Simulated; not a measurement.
# AlH3 (R-3c): H_Al, q = −2

How does the lattice of AlH3 (R-3c) respond to H_Al at charge −2, and which states lie at the filling edge? The model is a cell of 64 host atoms with 1 Al taken out and 1 H put in.

Program: an electronic-structure code. Level of theory: plane-wave PAW DFT, LDA and r2SCAN; relaxation and single points of a defect supercell at fixed charge in a uniform background. Results are calculated unless marked as measured.

This is a report of a sequence of runs, with most program output left out.

**1. Set-up**

The cell holds 64 atoms: 15 Al and 49 H. Cell: a = 9.236 Å, b = 9.236 Å, c = 9.236 Å, α = 55.4°, β = 55.4°, γ = 55.4°. It derives from AlH3 (space group R-3c). Nearest the centre at fractional (0.500, 0.500, 0.500): H58 at 0.00 Å, H56 at 1.71 Å, H13 at 1.71 Å, H23 at 1.71 Å, H38 at 1.71 Å, H28 at 1.71 Å, H43 at 1.71 Å, H39 at 3.04 Å. The cell carries charge −2.

Structure file:

```xyz
64
Lattice="4.2944 2.4794 7.7916 -4.2944 2.4794 7.7916 0.0000 -4.9587 7.7916" Properties=species:S:1:pos:R:3 pbc="T T T"
Al    0.0000    0.0000    5.8437
Al    0.0000    0.0000    0.0000
H    -0.7360    1.2045    4.8698
H     1.4112    0.0352    4.8698
H     0.6751    1.2397    6.8177
H    -1.4112   -0.0352    6.8177
H     0.7360   -1.2045    6.8177
H    -0.6751   -1.2397    4.8698
Al    0.0000   -2.4794    9.7396
Al    0.0000   -2.4794    3.8958
H    -0.7360   -1.2748    8.7656
H     1.4112   -2.4442    8.7656
H     0.6751   -1.2397   10.7135
H    -1.4112   -2.5145   10.7135
H     0.7360   -3.6839   10.7135
H    -0.6751   -3.7190    8.7656
Al   -2.1472    1.2397    9.7396
Al   -2.1472    1.2397    3.8958
H    -2.8832    2.4442    8.7656
H    -0.7360    1.2748    8.7656
H    -1.4720    2.4794   10.7135
H    -3.5584    1.2045   10.7135
H    -1.4112    0.0352   10.7135
H    -2.8223    0.0000    8.7656
Al   -2.1472   -1.2397   13.6354
Al   -2.1472   -1.2397    7.7916
H    -2.8832   -0.0352   12.6614
H    -0.7360   -1.2045   12.6614
H    -1.4720    0.0000   14.6093
H    -3.5584   -1.2748   14.6093
H    -1.4112   -2.4442   14.6093
H    -2.8223   -2.4794   12.6614
Al    2.1472    1.2397    9.7396
Al    2.1472    1.2397    3.8958
H     1.4112    2.4442    8.7656
H     3.5584    1.2748    8.7656
H     2.8223    2.4794   10.7135
H     0.7360    1.2045   10.7135
H     2.8832    0.0352   10.7135
H     1.4720    0.0000    8.7656
Al    2.1472   -1.2397   13.6354
Al    2.1472   -1.2397    7.7916
H     1.4112   -0.0352   12.6614
H     3.5584   -1.2045   12.6614
H     2.8223    0.0000   14.6093
H     0.7360   -1.2748   14.6093
H     2.8832   -2.4442   14.6093
H     1.4720   -2.4794   12.6614
Al    0.0000    2.4794   13.6354
Al    0.0000    2.4794    7.7916
H    -0.7360    3.6839   12.6614
H     1.4112    2.5145   12.6614
H     0.6751    3.7190   14.6093
H    -1.4112    2.4442   14.6093
H     0.7360    1.2748   14.6093
H    -0.6751    1.2397   12.6614
Al    0.0000    0.0000   17.5312
H     0.0000    0.0000   11.6875
H    -0.7360    1.2045   16.5572
H     1.4112    0.0352   16.5572
H     0.6751    1.2397   18.5052
H    -1.4112   -0.0352   18.5052
H     0.7360   -1.2045   18.5052
H    -0.6751   -1.2397   16.5572
```

The host's dielectric constants go in as inputs: (5.15, 5.15, 5.35) for the electrons alone, (11.67, 11.67, 14.54) with the ions, computed on the host (DFPT, LDA).

The cell's shortest repeat is 8.6 Å.

**2. Relaxing the atoms, LDA**

Each atom starts 0.03 Å or so off its site in a random direction: a symmetric start keeps its symmetry, and would miss off-centre moves and Jahn–Teller distortions. Forces are taken at the zone centre alone. The cell holds 2 electrons more than the neutral one, with a uniform background that keeps it neutral on the whole.

The input, qm2.relax/input.yaml:

```yaml
crystal:
  lattice:
    - [2.14718722, 1.23967914, 3.89582123]
    - [-2.14718722, 1.23967914, 3.89582123]
    - [0.0, -2.47935823, 3.89582125]
  atoms:
    - { symbol: Al, position: [0.5, 0.5, 0.5] }
    - { symbol: Al, position: [0.0, 0.0, 0.0] }
    - { symbol: H, position: [0.40721507, 0.75, 0.09278493] }
    - { symbol: H, position: [0.75, 0.09278493, 0.40721507] }
    - { symbol: H, position: [0.90721507, 0.59278493, 0.25] }
    - { symbol: H, position: [0.25, 0.90721507, 0.59278493] }
    - { symbol: H, position: [0.59278493, 0.25, 0.90721507] }
    - { symbol: H, position: [0.09278493, 0.40721507, 0.75] }
  supercell: [2, 2, 2]
  defects: [{ substitution: { at: 57, symbol: H } }]
total_charge: -2
basis:
  ecutwfc: 420
  xc_grid: 2
hamiltonian:
  xc: lda
kpoints:
  mp_grid: { grid: [1, 1, 1] }
scf:
  occupations: { method: fixed }
  max_iter: 60
output:
  forces: true
  charged_corrections:
    epsilon: [5.15, 5.15, 5.35]
    static_epsilon: [11.67, 11.67, 14.54]
relax:
  f_tol: 0.02
  max_steps: 80
  random_displacement: { amplitude: 0.03, seed: 6342 }
checkpoint:
  write: "../qm2.relax.run"
  compress: false
  write_wavefunctions: true
  write_every: 100000
```

Run with:

```sh
$ dft run input.yaml --threads 2 --pin off --max-ram 3768MiB --backend cpu --events-out ev --progress --plain --runs-dir out
```

Wall time 35 s (2 threads of Arm Neoverse V2, shared host); peak memory 0.48 GiB; 66 s of CPU time.

Step by step:

| step | energy less that of the first step (eV) | largest force component (eV/Å) |
| --- | --- | --- |
| 1 | 0.0000 | 1.3733 |
| 2 | -0.7723 | 0.4722 |
| 3 | -1.0591 | 1.2042 |
| 4 | -1.4674 | 1.4458 |
| 5 | -1.8836 | 1.0943 |
| 6 | -2.2186 | 0.6592 |
| 7 | -2.4495 | 0.3810 |
| 8 | -2.5718 | 0.1043 |
| 9 | -2.5854 | 0.1487 |
| 10 | -2.6126 | 0.0834 |
| 11 | -2.6236 | 0.1315 |
| 12 | -2.6400 | 0.1396 |
| 13 | -2.6574 | 0.0985 |
| 14 | -2.6381 | 0.8844 |
| 15 | -2.6651 | 0.1212 |
| 16 | -2.6754 | 0.0722 |
| 17 | -2.6772 | 0.1041 |
| 18 | -2.6455 | 0.1767 |
| 19 | -2.6788 | 0.0163 |
| 20 | -2.6790 | 0.0233 |
| 21 | -2.6792 | 0.0090 |

Relaxation steps 14, 18 were tried and not accepted.

The atoms that moved most (Å, from the sites as typed, ahead of the random displacement, the mean shift of all atoms taken out):

| atom | dx | dy | dz | length |
| --- | --- | --- | --- | --- |
| H58 | 1.208 | -0.432 | 0.380 | 1.338 |
| H23 | -0.126 | -0.149 | -0.076 | 0.210 |
| H43 | -0.076 | 0.155 | -0.010 | 0.173 |
| H56 | -0.133 | 0.054 | 0.078 | 0.164 |
| H24 | -0.114 | 0.047 | -0.107 | 0.163 |
| H35 | 0.047 | 0.074 | -0.135 | 0.161 |
| H54 | -0.030 | 0.110 | 0.110 | 0.158 |
| H38 | -0.032 | 0.137 | -0.063 | 0.154 |

The largest force component ends at 0.0090 eV/Å, within the tolerance of 0.02 eV/Å. The energy fell by 2.68 eV, counted from the randomly displaced start.

Neighbours of H58 at the end:

| atom | distance (Å) |
| --- | --- |
| H43 | 0.813 |
| H13 | 1.613 |
| Al41 | 2.118 |
| H48 | 2.140 |
| H39 | 2.199 |
| H28 | 2.219 |
| H38 | 2.325 |
| H44 | 2.475 |

Among the atoms that came to bonding distance: H43–H58 0.81 Å (from 1.71).

**3. Single point**

Defect states can disperse in a cell of this size, so the energy is taken again at a 2×2×2 shifted mesh, on the relaxed structure. This run also reports how far each state near the gap is spread.

The sampling is now a 2×2×2 shifted mesh.

The input, qm2.point/input.yaml:

```yaml
crystal:
  checkpoint: "../qm2.relax.run"
  host: checkpoint
total_charge: -2
basis:
  ecutwfc: 420
  xc_grid: 2
hamiltonian:
  xc: lda
kpoints:
  mp_grid: { grid: [2, 2, 2], shift: [0.5, 0.5, 0.5] }
scf:
  occupations: { method: fermi_dirac, width: 0.01 }
  max_iter: 60
output:
  forces: true
  eigenvalues: true
  charged_corrections:
    epsilon: [5.15, 5.15, 5.35]
    static_epsilon: [11.67, 11.67, 14.54]
    defect_position: [0.5, 0.5, 0.5]
  eigenstates: { localisation: true }
  populations: true
  band_densities: [{ bands: [v1, v1] }, { bands: [c1, c1] }]
  write_density: true
  write_potential: true
  volumetric_format: npy
  elf: true
checkpoint:
  write: "../qm2.point.run"
  compress: false
  write_wavefunctions: false
  write_every: 100000
```

Run time: 23 s. Hardware: 2 threads; peak memory 0.87 GiB; 46 s of CPU time.

Under LDA at a 2×2×2 shifted mesh the largest force component on this structure is 0.12 eV/Å, so it isn't at rest in these settings.

From eigenstates.tsv, first k-point; energies on the run's zero. The participation number counts the atoms that a state is spread over, of 64; bands count from 0.

| spin | band | energy (eV) | occupation | participation | largest share on | share |
| --- | --- | --- | --- | --- | --- | --- |
| both | 42 | 0.899 | 2.00 | 25.9 | H7 | 0.07 |
| both | 43 | 0.983 | 2.00 | 30.8 | H27 | 0.10 |
| both | 44 | 1.409 | 2.00 | 13.1 | H13 | 0.22 |
| both | 45 | 1.580 | 2.00 | 14.3 | H38 | 0.19 |
| both | 46 | 1.667 | 2.00 | 9.2 | H23 | 0.29 |
| both | 47 | 1.762 | 2.00 | 11.8 | H56 | 0.19 |
| both | 48 | 4.426 | 0.00 | 43.4 | Al2 | 0.07 |
| both | 49 | 4.849 | 0.00 | 58.1 | H45 | 0.03 |
| both | 50 | 4.948 | 0.00 | 59.4 | Al26 | 0.03 |
| both | 51 | 5.112 | 0.00 | 51.1 | Al1 | 0.05 |
| both | 52 | 5.775 | 0.00 | 53.5 | Al41 | 0.04 |

Under LDA at the first k-point of a 2×2×2 shifted mesh, the highest filled state is spread over 12 of 64 atoms, and the lowest empty one, 2.66 eV above it, is spread over 43 of 64 atoms.

Valence electrons by atom (Löwdin), nearest atoms first, with the excess over far atoms of the same element, which can also hold differences between inequivalent host sites (the log counts sites from 0):

| atom | distance from the centre (Å) | electrons | excess |
| --- | --- | --- | --- |
| H58 | 1.34 | 0.882 | -0.320 |
| H43 | 1.65 | 0.975 | -0.226 |
| H13 | 1.75 | 1.229 | 0.027 |
| H28 | 1.81 | 1.226 | 0.024 |
| H38 | 1.83 | 1.212 | 0.010 |
| H56 | 1.85 | 1.208 | 0.006 |
| H23 | 1.87 | 1.202 | 0.000 |
| H21 | 3.00 | 1.194 | -0.007 |

Smooth density of the highest filled band in the ac plane at fractional y = 0.500, through the centre, with atoms of H and Al within 0.45 Å of it.

Ten steps, logarithmic in the rise over the least value, from '_' (0.00 Å⁻³) to '@' (0.12 Å⁻³), each cell a mean:
```
____..::....______........____..::....____..::::::..
____......__........__..................__..........
__......__..::--==--::....::::::::....______....____
__::--::..::--++****++--....------..________________
__::====--::==**##%%##++--..--====::..____......____
__::--==--::--++##@@@@##++--::--==--::____::::::..__
__..::----::::==**%%@@%%**==::..----::..__..----::..
____....::....::==**####**==::........______..::::..
________..........--==++++==::..____________........
__________..::::..__..::--::::..________..........__
__......__..::----::______....__________..::::::..__
__..::::....::--==--::__________________..::----::__
____::::..__..::----::..__________________::----::..
..__......____..::--::::......____________..::::::..
..::::....______....::::::--==--::________..........
::----::..____....____..--++****++--..__..::::......
..--====::....::::::....--++##%%%%**==::::------::..
..::==++--....::--++==::::==##@@@@%%**==--==++++--::
....::----::..::--++**==::--++##@@%%##++--==++**++--
..____..::......::==++++--::--++**##**++----==++++--
::______........::--======::..::==++++==--::--====--
................::::------::......::::::..__..::--::
....::::........::::::..........____________........
__..::::::..____..::::..____........______..::::..__
```
Columns run along a (9.2 Å), rows up along c (9.2 Å). Atoms in or near the plane, at fractional coordinates: H at (0.12, 0.29), H at (0.12, 0.79), Al at (0.00, 0.00), H at (0.38, 0.21), Al at (0.00, 0.50), H at (0.37, 0.72), H at (0.63, 0.28), H at (0.62, 0.79), Al at (0.50, 0.00), H at (0.87, 0.20), H at (0.87, 0.70).

Smooth density of the lowest empty band in the ac plane at fractional y = 0.500, through the centre, with atoms of H and Al within 0.45 Å of it.

Values in units of 1e-2 Å⁻³, 13 rows by 16 columns, each cell a mean:
```
0.9 1.4 0.9 0.2 0.1 0.1 0.3 0.8 1.0 1.1 0.5 0.1 0.1 0.1 0.4 0.9
1.0 1.7 1.3 0.5 0.1 0.1 0.1 0.4 1.4 1.9 1.1 0.2 0.1 0.1 0.1 0.3
0.2 0.6 0.6 0.4 0.3 0.3 0.2 0.1 0.3 0.9 0.8 0.3 0.1 0.1 0.2 0.1
0.2 0.2 0.2 0.1 0.2 0.4 0.6 0.2 0.1 0.1 0.2 0.2 0.2 0.4 0.4 0.2
0.1 0.1 0.2 0.1 0.1 0.1 0.2 0.2 0.1 0.1 0.2 0.1 0.2 0.7 1.1 0.7
0.5 0.2 0.1 0.1 0.1 0.1 0.1 0.1 0.1 0.0 0.1 0.2 0.1 0.5 1.2 0.9
0.5 0.7 0.3 0.1 0.1 0.0 0.0 0.1 0.1 0.1 0.1 0.1 0.2 0.1 0.5 0.6
0.7 1.1 0.7 0.2 0.0 0.0 0.0 0.0 0.1 0.2 0.1 0.0 0.1 0.1 0.1 0.3
0.3 0.7 0.5 0.2 0.1 0.1 0.0 0.0 0.1 0.3 0.2 0.1 0.0 0.1 0.2 0.1
0.2 0.3 0.3 0.1 0.1 0.2 0.2 0.1 0.1 0.4 0.6 0.3 0.1 0.2 0.2 0.2
0.1 0.2 0.2 0.1 0.1 0.3 0.4 0.2 0.0 0.1 0.2 0.3 0.4 0.6 0.5 0.2
0.3 0.1 0.1 0.1 0.1 0.3 0.7 0.6 0.3 0.1 0.1 0.1 0.3 1.0 1.5 0.9
0.6 0.6 0.1 0.1 0.1 0.2 0.6 0.5 0.4 0.4 0.1 0.1 0.1 0.5 1.4 0.9
```
Columns run along a (9.2 Å), rows up along c (9.2 Å). Atoms in or near the plane, at fractional coordinates: H at (0.12, 0.29), H at (0.12, 0.79), Al at (0.00, 0.00), H at (0.38, 0.21), Al at (0.00, 0.50), H at (0.37, 0.72), H at (0.63, 0.28), H at (0.62, 0.79), Al at (0.50, 0.00), H at (0.87, 0.20), H at (0.87, 0.70).

ELF in the ac plane at fractional y = 0.500, through the centre, with atoms of H and Al within 0.45 Å of it. It is the smooth field of the valence electrons, not physical close to the nuclei.

Values in units of 1e-1, 13 rows by 16 columns, each cell a mean:
```
0.9 1.4 3.5 2.4 0.8 2.3 3.6 1.6 1.0 1.6 4.0 2.5 1.0 3.2 4.1 1.5
7.1 7.3 3.3 1.0 1.8 3.0 1.6 2.0 6.8 6.9 3.2 1.1 0.8 1.3 1.3 2.2
6.4 9.9 8.7 2.5 4.4 9.4 8.1 2.7 6.1 9.9 8.4 2.3 2.6 7.7 6.0 1.5
1.7 6.6 9.1 5.1 1.8 7.9 9.9 7.9 2.2 6.9 9.3 4.9 1.7 8.2 9.9 7.2
3.0 1.0 2.0 1.6 0.6 1.6 5.5 6.1 1.5 0.8 2.4 1.6 0.7 3.0 7.7 8.6
1.8 3.6 2.7 1.1 1.9 1.3 0.4 0.5 0.5 1.7 1.9 0.7 1.8 3.2 2.2 1.9
0.4 2.9 5.1 2.3 2.3 4.1 1.5 0.2 0.3 1.7 3.9 2.0 1.7 5.1 4.5 0.7
3.8 3.3 2.6 1.5 0.8 1.9 1.4 0.5 1.4 1.1 0.8 1.0 0.6 1.8 2.8 2.4
7.8 9.4 6.1 1.2 1.9 4.4 2.5 1.0 6.7 8.7 4.9 0.8 1.8 4.1 2.2 1.4
3.8 9.4 9.7 4.2 2.9 9.2 9.3 4.2 4.5 9.7 9.8 5.0 2.8 9.2 9.2 3.9
2.0 2.8 6.1 3.6 1.0 5.8 9.6 8.8 2.6 4.7 8.6 6.7 1.5 5.6 9.6 8.9
3.2 2.0 1.6 0.8 1.0 2.2 4.3 5.9 3.2 1.7 1.8 1.6 1.0 1.9 4.5 6.2
0.7 3.8 5.1 2.0 1.6 4.1 2.9 0.4 0.7 3.5 4.1 1.4 1.6 3.8 2.6 0.4
```
Columns run along a (9.2 Å), rows up along c (9.2 Å). Atoms in or near the plane, at fractional coordinates: H at (0.12, 0.29), H at (0.12, 0.79), Al at (0.00, 0.00), H at (0.38, 0.21), Al at (0.00, 0.50), H at (0.37, 0.72), H at (0.63, 0.28), H at (0.62, 0.79), Al at (0.50, 0.00), H at (0.87, 0.20), H at (0.87, 0.70).

**4. Single point on the relaxed structure, r2SCAN**

r2SCAN on the same structure is run to see how far the result rests on the functional, though not on the errors that semilocal functionals share; the sampling changes too, to the zone centre alone, so differences hold both changes.

The sampling is now the zone centre alone.

The input, qm2.r2scan/input.yaml:

```yaml
crystal:
  checkpoint: "../qm2.relax.run"
  host: checkpoint
total_charge: -2
basis:
  ecutwfc: 500
  xc_grid: 2
hamiltonian:
  xc: r2scan
kpoints:
  mp_grid: { grid: [1, 1, 1] }
scf:
  occupations: { method: fermi_dirac, width: 0.01 }
  max_iter: 60
output:
  forces: true
  eigenvalues: true
  charged_corrections:
    epsilon: [5.15, 5.15, 5.35]
    static_epsilon: [11.67, 11.67, 14.54]
    defect_position: [0.5, 0.5, 0.5]
checkpoint:
  write: "../qm2.r2scan.run"
  compress: false
  write_wavefunctions: false
  write_every: 100000
```

It took 7.7 s on 2 threads; peak memory 0.76 GiB.

Under r2SCAN at the zone centre alone the largest force component on this structure is 0.72 eV/Å, so it isn't at rest in these settings. Filled and empty levels lie 2.91 eV apart, against 2.07 eV under LDA at the same k-points.

From the caveats of place-levels on the LDA run of this state at a 2×2×2 shifted mesh, each cut to its opening words:

- charge −2: how wide its charge is, is not read beside other atoms or cores, and a band state would take no correction
- charge −2: its alignment with the host at atomic sites is doubtful: the bonds of the host's hydrogens, which are not read, differ in the charged cell from the host's by [...]
- charge −2: its displacements don't fall off away from the defect: farther atoms stand 0.036 Å off the host's places

**5. What came out**

| Quantity | Value |
| --- | --- |
| charge | −2 |
| total moment | none, the run has no spin polarisation |
| energy gained in the first finished relaxation of this state as set up | 2.68 eV, from the randomly displaced start |
| largest displacement from the ideal sites (LDA) | 1.34 Å |
| neighbours of H58 (LDA) | H 0.81, H 1.61, Al 2.12, H 2.14, H 2.20, H 2.22 Å |
| move of H58 off its site | 1.34 Å |
| highest filled state at the first k-point | spread over 12 of 64 atoms |
| lowest empty state at the first k-point | 2.66 eV above it, spread over 43 of 64 atoms |

In words: At charge −2 the cell relaxes by 2.68 eV from its start (a figure that depends in part on that start) in its first finished relaxation; after the last one (LDA) atoms stand up to 1.34 Å from the ideal sites; at the first k-point the highest filled state is spread over 12 of 64 atoms and the lowest empty one lies 2.66 eV above it. place-levels (LDA) holds charge −2 at 0 μB, and puts (−1/−2) at 1.89 eV (with band filling) (no change of the lowest state) above the valence top, with a gap of 2.28 eV. The energy fell by 2.679 eV from the randomly displaced start; against the sites as typed, H58 ends farthest off, by 1.34 Å, once the mean shift is taken out. H58 ends 1.34 Å from where it was put, so the defect's name tells the start alone. Under LDA at a 2×2×2 shifted mesh the largest force component on this structure is 0.12 eV/Å, so it isn't at rest in these settings. What this leaves open: the images are only 8.6 Å apart; LDA makes the gap too small and tends to spread out bound carriers; force components of up to 0.12 eV/Å remain in a run at the final settings.

[Logs are printed without paths, hosts, clocks, repeated set-up lines and the standing remarks that a program may print on its own settings, such as how far it seeks lower states.]

[Hosts, paths, dates, database ids (printed as entryN), source tags and the programs' standing remarks are cut or masked in the printed files.]

[A defect's name tells the site on which it was built; relaxed atoms can leave that site.]

[For some hosts the program warned that the k-mesh of the response run may be too coarse for force constants and the static dielectric constant; such warnings are not shown here.]
